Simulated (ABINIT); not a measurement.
SnS (Pnma), treated twice.

It takes space group Pnma (No. 62, orthorhombic). The conventional cell has a = 11.200 Å, b = 3.987 Å, c = 4.334 Å, α = 90.00°, β = 90.00°, γ = 90.00°. Sn has 3 S at 2.63 to 2.67 Å nearest. S has 3 Sn at 2.63 to 2.67 Å nearest. Farther neighbours and most contacts between anions are not listed.

```
Sn S
1.0
    11.20000    0.00000    0.00000
     0.00000    3.98700    0.00000
     0.00000    0.00000    4.33400
Sn S
4 4
Direct
  0.11940 0.25000 0.11980
  0.38060 0.75000 0.61980
  0.61940 0.25000 0.38020
  0.88060 0.75000 0.88020
  0.85080 0.25000 0.47930
  0.64920 0.75000 0.97930
  0.35080 0.25000 0.02070
  0.14920 0.75000 0.52070
```

The cell and positions come from the Crystallography Open Database and are kept as given unless a step says otherwise.

The first (ABINIT, G0W0 on PBE, norm-conserving files, 1×4×4 mesh, 235 bands, screening to 106.1 eV, Godby-Needs plasmon pole) moved the gap on the mesh from 1.03 eV to 1.33 eV.

**Question.** What gap does the second give (ABINIT, evGW0 on PBE, norm-conserving files, 1×4×4 mesh, 235 bands, screening to 106.1 eV, Godby-Needs plasmon pole, carried to self-consistency)?

1.37 eV, that is +0.04 eV from the first. Updating the levels in G widens the gap a little.

A denser mesh or path gives a starting gap of 0.84 eV: the GW mesh misses a band edge, so its gaps are not the fundamental one.

The 1×4×4 mesh is coarse for this cell, which bears on the long-range parts of exchange and screening.

Measured cost of this study's runs, whether or not they are used above (ABINIT, PBE, SnS, 8 atoms, cutoff 38 Ha), all on 24 MPI ranks of Arm Neoverse N1, shared host:

| run | k-mesh | bands | screening cutoff | frequencies | runs | wall time |
| --- | --- | --- | --- | --- | --- | --- |
| SCF | 2×6×6 | – | – | – | 1 | 3.7 min |
| states at fixed density | 1×4×4 | 257 | – | – | 1 | 7.3 min |
| screening | 1×4×4 | 235 | 3.9 Ha | plasmon pole | 1 | 8 min |
| G0W0 self-energy | 1×4×4 | 235 | 3.9 Ha | plasmon pole | 1 | 50 s |
| evGW0 self-energy, one cycle | 1×4×4 | 235 | 3.9 Ha | plasmon pole | 3 | 12 to 13 min each |

Each time is that of one step. Some steps read the files of earlier runs, which need not all be listed here.

[Paths, hosts, dates, memory and timing lines, banners, echoed tables and standing remarks are left out of the program output.]

[Logs are printed without paths, hosts, clocks, repeated set-up lines and the standing remarks that a program may print on its own settings, such as how far it seeks lower states.]

[Runs of the session that timed out or met a known fault of the program may be left out.]

[Hosts, paths, dates, database ids (printed as entryN), source tags and the programs' standing remarks are cut or masked in the printed files.]

[G0W0 gaps are taken among the corrected bands and points alone; a level outside them can change the order at an edge.]

[Where the unnamed code stands beside ABINIT at settings called matched, ABINIT's density can come from a denser mesh and the files from another edition; pairs whose starting gaps differed by over 0.03 eV were left out, so agreement reads better than it is.]
